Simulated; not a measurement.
# CoO: parallel and opposed starts

Aim: find out whether CoO carries moments, and which collinear order costs least.

Calculated with an electronic-structure code; LDA with U = 3.5 eV on Co d; plane-wave spin-polarised DFT, collinear, default PAW files, self-consistent single point.

## (1) The starting structure

Symmetry: Fm-3m, No. 225, cubic system. Conventional cell: a = 4.263 Å, b = 4.263 Å, c = 4.263 Å, α = 90.00°, β = 90.00°, γ = 90.00°. Nearest to Co lie 6 O at 2.13 Å. O has 6 Co at 2.13 Å nearest. Farther neighbours and most contacts between anions are not listed.

## (2) Run 1 (ferro +)

A self-consistent run from these starting moments shows which magnetic state they lead to.

All moments start parallel, the simplest order.

input.yaml reads:

```yaml
crystal:
  lattice:
    - [0.0, 2.1315, 2.1315]
    - [2.1315, 0.0, 2.1315]
    - [2.1315, 2.1315, 0.0]
  atoms:
    - { symbol: Co, position: [0.0, 0.0, 0.0], spin: 3.0 }
    - { symbol: O, position: [0.5, 0.5, 0.5] }
magnetization:
  spin_polarized: true
kpoints:
  mp_grid: { grid: [10, 10, 10] }
hamiltonian:
  xc: lda
  hubbard: { sites: [{ species: Co, l: d, u_eff: 3.5 }] }
scf:
  occupations: { method: fermi_dirac, width: 0.1 }
checkpoint:
  write: ground.run
  compress: false
  write_wavefunctions: false
  write_every: 100000
```

On the command line:

```bash
dft run input.yaml --threads 2 --pin off --max-ram 5120MiB --backend cpu --events-out ev --progress --plain --runs-dir out
```

Numbers of over 12 decimals in the logs are rounded to 6 here.

Log:

```text
Co: projections on atomic orbitals take those of the free atom [Ne] 3s2 3p6 3d7 4s2, of charge +0.00 (hamiltonian.pseudopotentials.projection_atoms); the dataset's partial waves leave at most 1.4e-6 of an orbital's norm unspanned inside its sphere
O: projections on atomic orbitals take those of the free atom [He] 2s2 2p4, of charge +0.00 (hamiltonian.pseudopotentials.projection_atoms); the dataset's partial waves leave at most 1.9e-8 of an orbital's norm unspanned inside its sphere
Engine: dft, aarch64-unknown-linux-gnu
Pseudopotentials: kind: paw
Pseudopotential: Co, paw, valence charge 17, recommended cutoff 420 eV (normal), Co.paw
Pseudopotential: O, paw, valence charge 6, recommended cutoff 420 eV (normal), O.paw
Functional definition: SPW92
  exchange = slater_x
  correlation = pw_c
Crystal: 2 atoms, lattice volume = 19.368 Å³
Basis set: ecut = 420 eV, 339 PW (Γ)
Bands: 17, of which v1, the nominal top of the filled ones, is band 12 counted from 1 (11 counted from 0)
Symmetry: 48 space group operations
Space group: Fm-3m (ITA 225), of the structure as read, at distance tolerance 2.7e-5 Å
Magnetic group: BNS 225.116 (UNI 1618), of the structure as read, at distance tolerance 2.7e-5 Å
k-points: 47 of 1000
Non-local potential: Co, projectors of the file, l = 0: 3, l = 1: 2, l = 2: 3, l = 3: 1
Non-local potential: O, projectors of the file, l = 0: 2, l = 1: 2, l = 2: 1
PAW form: soft (Blöchl's): semilocal exchange-correlation on the pseudo side does not see the compensation charge
PAW frozen core: Co, regenerated for the run's functional, and the local potential with it (the file was generated under x = pbe(κ = 0.804, μ = 0.219515), c = pbe(β = 0.066725))
PAW frozen core: O, regenerated for the run's functional, and the local potential with it (the file was generated under x = pbe(κ = 0.804, μ = 0.219515), c = pbe(β = 0.066725))
PAW one-centre angular grid: Co, 590 points (default); XC on 64 Gauss nodes
PAW one-centre angular grid: O, 110 points (default); XC on 64 Gauss nodes
Initial density: superposition of atomic densities (chi_scale 0.1, normalization cell, long waves kept (reshape's long-wave potential 0.00 eV rms))
Starting moments: Σ|m| = 3 μB on 1 of 2 sites
Initial wavefunctions: pseudopotential atomic-orbital guess
Functional: x = slater, c = lda
SCF iter   1: F=—  HF=-5616.273329 eV  |F-HF|=—  |Δ(HF+E_count)|=         —  Δρ=3.55e-1 (↑1.05e-1 ↓3.55e-1)  dr2=2.97e1  dr2_m=3.96e0  M=1.556 μB ∫|m|=1.556 μB  β_m=0.30  ethr=3.10e-3  ⟨swp⟩=5.2  Hψ=6796  notcnv=0
preconditioner: auto → none  [metal: Δε(μ)=0.013 eV  Ē_g=14.603 eV  σ=0.100 eV  W_gap=0.03  n_scr=8 (ndim 8)  ℏωp=32.7 eV  f_vac=0.000  D(μ)=3.00/eV (n_scr^D=58)  sad-step TF]
SCF iter   2: F=—  HF=-5614.396462 eV  |F-HF|=—  |Δ(HF+E_count)|=    1.88e0  Δρ=1.14e-1 (↑6.04e-2 ↓1.14e-1)  dr2=1.66e0  dr2_m=6.16e-1  M=3.000 μB ∫|m|=3.001 μB  β_m=1.00  ethr=3.10e-3  ⟨swp⟩=3.0  Hψ=4367  notcnv=0  defer=3
SCF iter   3: F=—  HF=-5614.174347 eV  |F-HF|=—  |Δ(HF+E_count)|=   2.22e-1  Δρ=3.82e-2 (↑3.82e-2 ↓3.39e-2)  dr2=3.52e-1  dr2_m=6.69e-3  M=2.997 μB ∫|m|=3.002 μB  β_m=0.30  ethr=3.10e-3  ⟨swp⟩=2.3  Hψ=3409  notcnv=0
SCF iter   4: F=—  HF=-5614.395116 eV  |F-HF|=—  |Δ(HF+E_count)|=   2.21e-1  Δρ=1.80e-2 (↑8.47e-3 ↓1.80e-2)  dr2=3.99e-2  dr2_m=1.47e-2  M=2.938 μB ∫|m|=2.942 μB  β_m=0.30  ethr=1.53e-3  ⟨swp⟩=2.1  Hψ=3382  notcnv=0
Mixer restart at iter 4: flushing history
spin-set hold released at iteration 4 (site moments contracting): the magnetisation degrees of freedom join the quasi-Newton model from the next iteration; the mixer history was flushed
SCF iter   5: F=—  HF=-5614.513955 eV  |F-HF|=—  |Δ(HF+E_count)|=   1.19e-1  Δρ=1.26e-2 (↑1.01e-2 ↓1.26e-2)  dr2=4.94e-2  dr2_m=2.63e-3  M=2.983 μB ∫|m|=2.990 μB  β_m=0.48  ethr=1.74e-4  ⟨swp⟩=2.5  Hψ=3070  notcnv=0  defer=8
SCF iter   6: F=—  HF=-5614.617061 eV  |F-HF|=—  |Δ(HF+E_count)|=   1.03e-1  Δρ=2.06e-2 (↑8.51e-3 ↓2.06e-2)  dr2=8.35e-2  dr2_m=1.80e-2  M=2.870 μB ∫|m|=2.878 μB  β_m=0.48  ethr=1.74e-4  ⟨swp⟩=2.0  Hψ=3228  notcnv=0  defer=10
SCF iter   7: F=—  HF=-5614.650535 eV  |F-HF|=—  |Δ(HF+E_count)|=   3.35e-2  Δρ=2.86e-3 (↑2.15e-3 ↓2.86e-3)  dr2=4.21e-4  dr2_m=9.37e-4  M=2.896 μB ∫|m|=2.907 μB  β_m=0.64  ethr=1.74e-4  ⟨swp⟩=2.2  Hψ=2788  notcnv=0  defer=23
SCF iter   8: F=—  HF=-5614.651046 eV  |F-HF|=—  |Δ(HF+E_count)|=   5.11e-4  Δρ=1.99e-3 (↑1.60e-3 ↓1.99e-3)  dr2=1.77e-4  dr2_m=5.15e-4  M=2.886 μB ∫|m|=2.896 μB  β_m=0.53  ethr=1.83e-6  ⟨swp⟩=2.3  Hψ=2469  notcnv=0  defer=23
SCF iter   9: F=—  HF=-5614.651200 eV  |F-HF|=—  |Δ(HF+E_count)|=   1.54e-4  Δρ=1.92e-3 (↑1.41e-3 ↓1.92e-3)  dr2=2.55e-4  dr2_m=4.26e-4  M=2.879 μB ∫|m|=2.889 μB  β_m=0.50  ethr=7.68e-7  ⟨swp⟩=1.0  Hψ=1573  notcnv=0  defer=23
[...]
SCF 1 converged in 13 iterations: F = -5614.651355 eV  dr2 = 4.57e-10
  greatest PAW one-centre occupation: 1.004 electrons in one spin orbital (limit 2), on the Co atom at site 0 (counted from 0), in its partial waves of l = 1
Symmetry: 12 space group operations
k-points: 116 of 1000
Initial density: read from a saved state, or passed on in memory by an earlier SCF of this step, an earlier step, the calling program or the single point that the run made first
Starting moments: Σ|m| = 3 μB on 1 of 2 sites; this step starts from the density that it was given
[...]
preconditioner: auto → none  [insulator: Δε(μ)=1.141 eV  Ē_g=14.530 eV  σ=0.100 eV  W_gap=0.99  n_scr=8 (ndim 8)  ℏωp=32.7 eV  f_vac=0.000  D(μ)=0.00/eV (n_scr^D=0)  ε∞_Penn≈6.1]
[...]
SCF iter   4: F=—  HF=-5615.230840 eV  |F-HF|=—  |Δ(HF+E_count)|=   2.91e-5  Δρ=4.20e-5 (↑2.65e-5 ↓4.20e-5)  dr2=2.47e-7  dr2_m=1.22e-7  M=3.000 μB ∫|m|=3.005 μB  ethr=1.89e-7  ⟨swp⟩=1.0  Hψ=10139  notcnv=0
SCF iter   5: F=-5615.230840 eV  HF=-5615.230840 eV  |F-HF|=2.38e-8  |Δ(HF+E_count)|=   3.04e-7  Δρ=9.23e-6 (↑9.23e-6 ↓5.80e-6)  dr2=2.05e-8  dr2_m=6.10e-10  M=3.000 μB ∫|m|=3.005 μB  ethr=4.35e-10  ⟨swp⟩=1.1  Hψ=11179  notcnv=0
SCF iter   6: F=-5615.230840 eV  HF=-5615.230840 eV  |F-HF|=2.39e-8  |Δ(HF+E_count)|=  1.91e-11  Δρ=9.24e-6 (↑9.24e-6 ↓5.82e-6)  dr2=2.05e-8  dr2_m=6.07e-10  M=3.000 μB ∫|m|=3.005 μB  ethr=8.91e-11  ⟨swp⟩=1.0  Hψ=11541  notcnv=0
SCF 2 converged in 6 iterations: F = -5615.230840 eV  dr2 = 2.05e-8
  greatest PAW one-centre occupation: 1.005 electrons in one spin orbital (limit 2), on the Co atom at site 0 (counted from 0), in its partial waves of l = 1
iter 1 solved again at ethr=9.83e-9 eV; its pass at ethr=3.10e-3 eV (dr2=2.26e-6 eV) is discarded
SCF iter   1: F=—  HF=-5615.230840 eV  |F-HF|=—  |Δ(HF+E_count)|=         —  Δρ=9.14e-6 (↑9.14e-6 ↓5.94e-6)  dr2=2.05e-8  dr2_m=5.59e-10  M=3.000 μB ∫|m|=3.005 μB  β_m=0.30  ethr=9.83e-9  ⟨swp⟩=3.2  Hψ=28750  notcnv=0
preconditioner: auto → none  [insulator: Δε(μ)=0.859 eV  Ē_g=14.513 eV  σ=0.100 eV  W_gap=0.97  n_scr=8 (ndim 8)  ℏωp=32.7 eV  f_vac=0.000  D(μ)=0.00/eV (n_scr^D=0)  ε∞_Penn≈6.1]
SCF iter   2: F=-5615.230840 eV  HF=-5615.230840 eV  |F-HF|=1.51e-9  |Δ(HF+E_count)|=   6.81e-9  Δρ=2.50e-6 (↑2.50e-6 ↓2.40e-6)  dr2=1.97e-9  dr2_m=4.09e-10  M=3.000 μB ∫|m|=3.005 μB  ethr=8.91e-11  ⟨swp⟩=4.4  Hψ=11415  notcnv=0
SCF 3 converged in 2 iterations: F = -5615.230840 eV  dr2 = 1.97e-9
Symmetry: 4 space group operations
k-points: 282 of 1000
Initial wavefunctions: those read from a saved state, or passed on in memory by an earlier step or the calling program
iter 1 solved again at ethr=8.49e-12 eV; its pass at ethr=4.35e-6 eV (dr2=1.95e-9 eV) is discarded
SCF iter   1: F=—  HF=-5615.230840 eV  |F-HF|=—  |Δ(HF+E_count)|=         —  Δρ=2.51e-6 (↑2.51e-6 ↓2.40e-6)  dr2=1.95e-9  dr2_m=4.16e-10  M=3.000 μB ∫|m|=3.005 μB  ethr=8.49e-12  ⟨swp⟩=1.0  Hψ=55685  notcnv=0
SCF iter   2: F=—  HF=-5615.230840 eV  |F-HF|=—  |Δ(HF+E_count)|=   2.70e-7  Δρ=4.24e-5 (↑3.14e-5 ↓4.24e-5)  dr2=4.39e-7  dr2_m=4.37e-8  M=3.000 μB ∫|m|=3.005 μB  ethr=4.35e-6  ⟨swp⟩=1.0  Hψ=41509  notcnv=0
SCF iter   3: F=-5615.230840 eV  HF=-5615.230840 eV  |F-HF|=1.35e-8  |Δ(HF+E_count)|=   2.73e-7  Δρ=6.28e-6 (↑4.60e-6 ↓6.28e-6)  dr2=1.35e-8  dr2_m=2.25e-10  M=3.000 μB ∫|m|=3.005 μB  ethr=4.35e-10  ⟨swp⟩=1.0  Hψ=21455  notcnv=0
an SCF along what the orbitals of the run's state read of its open shells (or to have them read: on a GPU, or by another smearing), with 44 of the crystal's symmetry operations given up (282 k-points in place of 47), reached no lower state that the run goes on to. This is no proof of a minimum
SCF converged after 2 iterations
Magnetization: 2.9996 μB (12.9998 up, 10.0002 down)
Absolute magnetization: 3.0039 μB (∫|ρ↑−ρ↓|, with the PAW one-centre terms)
Spin contamination: 0.0036 ħ² per cell (⟨S²⟩ above its minimum at these occupations)
Per-site moments (μB) at R_I (Å): [(2.574326, 0.87924375), (0.259384, 0.87924375)]
Free energy (F): -5615.230840 eV
Harris-Foulkes:  -5615.230840 eV  (|F-HF|=1.51e-9)
Internal energy: -5615.230538 eV  (E = F + TS)
E sigma→0 (E₀):  -5615.230689 eV
Entropy (-TS):   -0.000303 eV (-0.151 meV/atom)
Fermi energy:    13.521034 eV
--- Per-component energies (eV) ---
  E_band       = -323.151557
  E_kinetic    = 615.863671
  E_local      = -3437.970251  (includes V_loc(G=0)·N_el)
  E_nonlocal   = 520.453154
  E_hartree    = 1405.067668
  E_xc         = -225.625907
  E_vxc        = -291.981394  (∫ρ·V_xc dr)
  E_hubbard    = 0.609176  (on-site DFT+U / exact-exchange correction)
  E_vhub       = -11.578501  (the Hubbard potential's part of the band-sum identity)
  E_paw        = -1602.080689  (= ΣΔE_a)
  E_vpaw       = -528.075948  (= ΣTr[D̂ρ^β])
  E_aug_tail   = 0.002535  (compensation charges beyond the density's cutoff)
  E_ewald      = -2892.065066
  E_core_change = 0.515172  (= ΣΔE_core)
  E_smearing   = -0.000303  (= −TS)
  E_closure    = -0.000000  (closes the sum)
  Σ components = -5615.230840   (vs F -5615.230840, Δ=0.00e0)
--- Band table (eV; the first three rows and the last of 232) ---
  k-point 0 ↑: bands = [... 8 lower, 8.7911, 8.7911, 10.5365, 10.5847, 10.5847, 14.3730, 29.9261, 31.0090, ... 1 higher]
  k-point 1 ↑: bands = [... 8 lower, 8.5296, 8.8365, 10.1890, 10.8998, 10.9516, 15.0924, 28.1084, 30.6403, ... 1 higher]
  k-point 2 ↑: bands = [... 8 lower, 8.1258, 9.0112, 9.9516, 11.6054, 11.6656, 16.4503, 25.7568, 29.3046, ... 1 higher]
  k-point 115 ↓: bands = [... 8 lower, 11.5228, 11.5228, 15.0275, 16.8122, 16.8122, 18.6936, 23.4761, 27.0796, ... 1 higher]
Occupation matrices written to <dir>
```

Elapsed: 24 s, on 2 threads of Arm Neoverse V2, shared host; peak memory 0.76 GiB.

In the SCF lines HF is the Harris–Foulkes energy and dr2 the Hartree energy of the density residual, in eV; the loop may stop once dr2 is under the threshold and the program's other checks hold. Hψ counts applications of the Hamiltonian.

Site moment by atom:

```tsv
atom	site moment (μB)
Co1	2.57
O2	0.26
```

The run ends ferromagnetic, with moments up to 2.57 μB.

## (3) Run 2 (antiferro q=(0,0,1/2) +−)

Wavevectors q are in fractions of the reciprocal vectors of the first cell as typed.

Opposed moments come next; the k mesh has the same density, so that energies compare.

The shells start from the occupation matrices of the lowest run so far, in the hope that the orders share one orbital state.

The cell is doubled to 4 atoms to hold this order.

input.yaml reads:

```yaml
crystal:
  lattice:
    - [0.0, 2.1315, 2.1315]
    - [2.1315, 0.0, 2.1315]
    - [4.263, 4.263, 0.0]
  atoms:
    - { symbol: Co, position: [0.0, 0.0, 0.0], spin: 3.0 }
    - { symbol: Co, position: [0.0, 0.0, 0.5], spin: -3.0 }
    - { symbol: O, position: [0.5, 0.5, 0.25] }
    - { symbol: O, position: [0.5, 0.5, 0.75] }
magnetization:
  spin_polarized: true
kpoints:
  mp_grid: { grid: [10, 10, 5] }
hamiltonian:
  xc: lda
  hubbard:
    occupation_matrices:
      a0_more:
        matrix:
          - [0.9963, 0.0, 0.0, 0.0, 0.0]
          - [0.0, 0.998, 0.0, 0.0, 0.0]
          - [0.0, 0.0, 0.998, 0.0, 0.0]
          - [0.0, 0.0, 0.0, 0.9963, 0.0]
          - [0.0, 0.0, 0.0, 0.0, 0.998]
      a0_less:
        matrix:
          - [0.1722, -0.0592, -0.0592, 0.0, -0.1185]
          - [-0.0592, 0.66, -0.2994, -0.1026, 0.2994]
          - [-0.0592, -0.2994, 0.66, 0.1026, 0.2994]
          - [0.0, -0.1026, 0.1026, 0.1722, 0.0]
          - [-0.1185, 0.2994, 0.2994, 0.0, 0.66]
    sites:
      - { site: 0, l: d, u_eff: 3.5, starting_ns: [{ spin: up, occupation_matrix: a0_more }, { spin: down, occupation_matrix: a0_less }] }
      - { site: 1, l: d, u_eff: 3.5, starting_ns: [{ spin: up, occupation_matrix: a0_less }, { spin: down, occupation_matrix: a0_more }] }
scf:
  occupations: { method: fermi_dirac, width: 0.1 }
  lower_state_search: "off"
checkpoint:
  write: ground.run
  compress: false
  write_wavefunctions: false
  write_every: 100000
```

Log:

```text
Warning: crystal.symmetry: narrowed to the stabiliser of the occupation matrices — unitary ops 12 → 4, anti-unitary 12 → 4; lowered by the specified shells (site 0, l: d), (site 1, l: d); largest admitted image defect 8.9e-16, smallest excluded 6.0e-1 — at a splitting's scale: the group the occupation matrices' own texture admits
[...]
Crystal: 4 atoms, lattice volume = 38.736 Å³
Basis set: ecut = 420 eV, 707 PW (Γ)
Bands: 32, of which v1, the nominal top of the filled ones, is band 23 counted from 1 (22 counted from 0)
Symmetry: 4 space group operations
k-points: 141 of 500
[...]
Starting moments: Σ|m| = 6 μB on 2 of 4 sites
[...]
the translation (0, 0, 0.5) carries every atom to within crystal.symmetry.tolerance of an atom of its element with the starting moment reversed, but both spin channels are solved: the dense FFT box has an odd point count along it
SCF iter   1: F=—  HF=-11233.607822 eV  |F-HF|=—  |Δ(HF+E_count)|=         —  Δρ=1.73e-1 (↑1.73e-1 ↓1.73e-1)  dr2=2.78e1  dr2_m=2.42e0  M=-0.000 μB ∫|m|=4.034 μB  β_m=0.30  ethr=3.10e-3  ⟨swp⟩=5.3  Hψ=31955  notcnv=0  defer=302
[...]
spin=Collinear: Kerker preconditioning applied to the charge; magnetization (m = ρ↑ − ρ↓) channel mixes plain (no charge-response kernel on spin).
SCF iter   2: F=—  HF=-11230.449795 eV  |F-HF|=—  |Δ(HF+E_count)|=    3.16e0  Δρ=5.98e-2 (↑5.98e-2 ↓5.98e-2)  dr2=7.88e-1  dr2_m=5.77e-1  M=0.000 μB ∫|m|=5.298 μB  β_m=1.00  ethr=3.10e-3  ⟨swp⟩=3.0  Hψ=21672  notcnv=0  defer=418
[...]
SCF iter  19: F=-11230.667574 eV  HF=-11230.667574 eV  |F-HF|=4.07e-9  |Δ(HF+E_count)|=   3.56e-8  Δρ=3.11e-6 (↑2.96e-6 ↓3.11e-6)  dr2=4.84e-9  dr2_m=7.79e-10  M=-0.000 μB ∫|m|=5.370 μB  ethr=8.14e-11  ⟨swp⟩=1.0  Hψ=25248  notcnv=0
SCF 1 converged in 19 iterations: F = -11230.667574 eV  dr2 = 4.84e-9
[...]
SCF converged after 19 iterations
an eigenvalue changed by more than its tolerance at an iteration that met the thresholds in force, so the SCF went on 1 time: the last check found none over its tolerance
Magnetization: -0.0000 μB (23.0000 up, 23.0000 down)
Absolute magnetization: 5.3679 μB (∫|ρ↑−ρ↓|, with the PAW one-centre terms)
[...]
Per-site moments (μB) at R_I (Å): [(2.494902, 0.87924375), (-2.494903, 0.87924375), (1.0363348026431553e-6, 0.87924375), (1.036334802804432e-6, 0.87924375)]
Free energy (F): -11230.667574 eV
[...]
Internal energy: -11230.667556 eV  (E = F + TS)
E sigma→0 (E₀):  -11230.667565 eV
Entropy (-TS):   -0.000018 eV (-0.004 meV/atom)
Fermi energy:    13.368706 eV
[...]
--- Specified on-site occupations, and those of the state reported ---
  electrons in the specified blocks: 14.6220 specified, 14.6899 found
  site 0 (l=d) ↓: largest change of an orbital's occupation 0.0371; electrons 2.3244 specified, 2.3729 found; spectral distance 0.0336
  site 1 (l=d) ↑: largest change of an orbital's occupation 0.0371; electrons 2.3244 specified, 2.3729 found; spectral distance 0.0336
[...]
Occupation matrices written to <dir>
```

Run time: 16 s. Hardware: 2 threads; peak memory 0.55 GiB; 32 s of CPU time.

Site moment by atom:

```tsv
atom	site moment (μB)
Co1	2.49
Co2	-2.49
O3	0.00
O4	0.00
```

The run ends antiferromagnetic, with moments up to 2.49 μB, 51.5 meV an atom below the first run in free energy.

(Continued in part 2 of 2.)

[Logs and program files are shortened in this print: banners, set-up blocks, solver, clock and traceback lines can be left out without a mark of their own.]

[Logs are printed without paths, hosts, clocks, repeated set-up lines and the standing remarks that a program may print on its own settings, such as how far it seeks lower states.]

[Hosts, paths, dates, database ids (printed as entryN), source tags and the programs' standing remarks are cut or masked in the printed files.]

[Where a cell is said to come from a database of computed structures, the database is the Materials Project.]
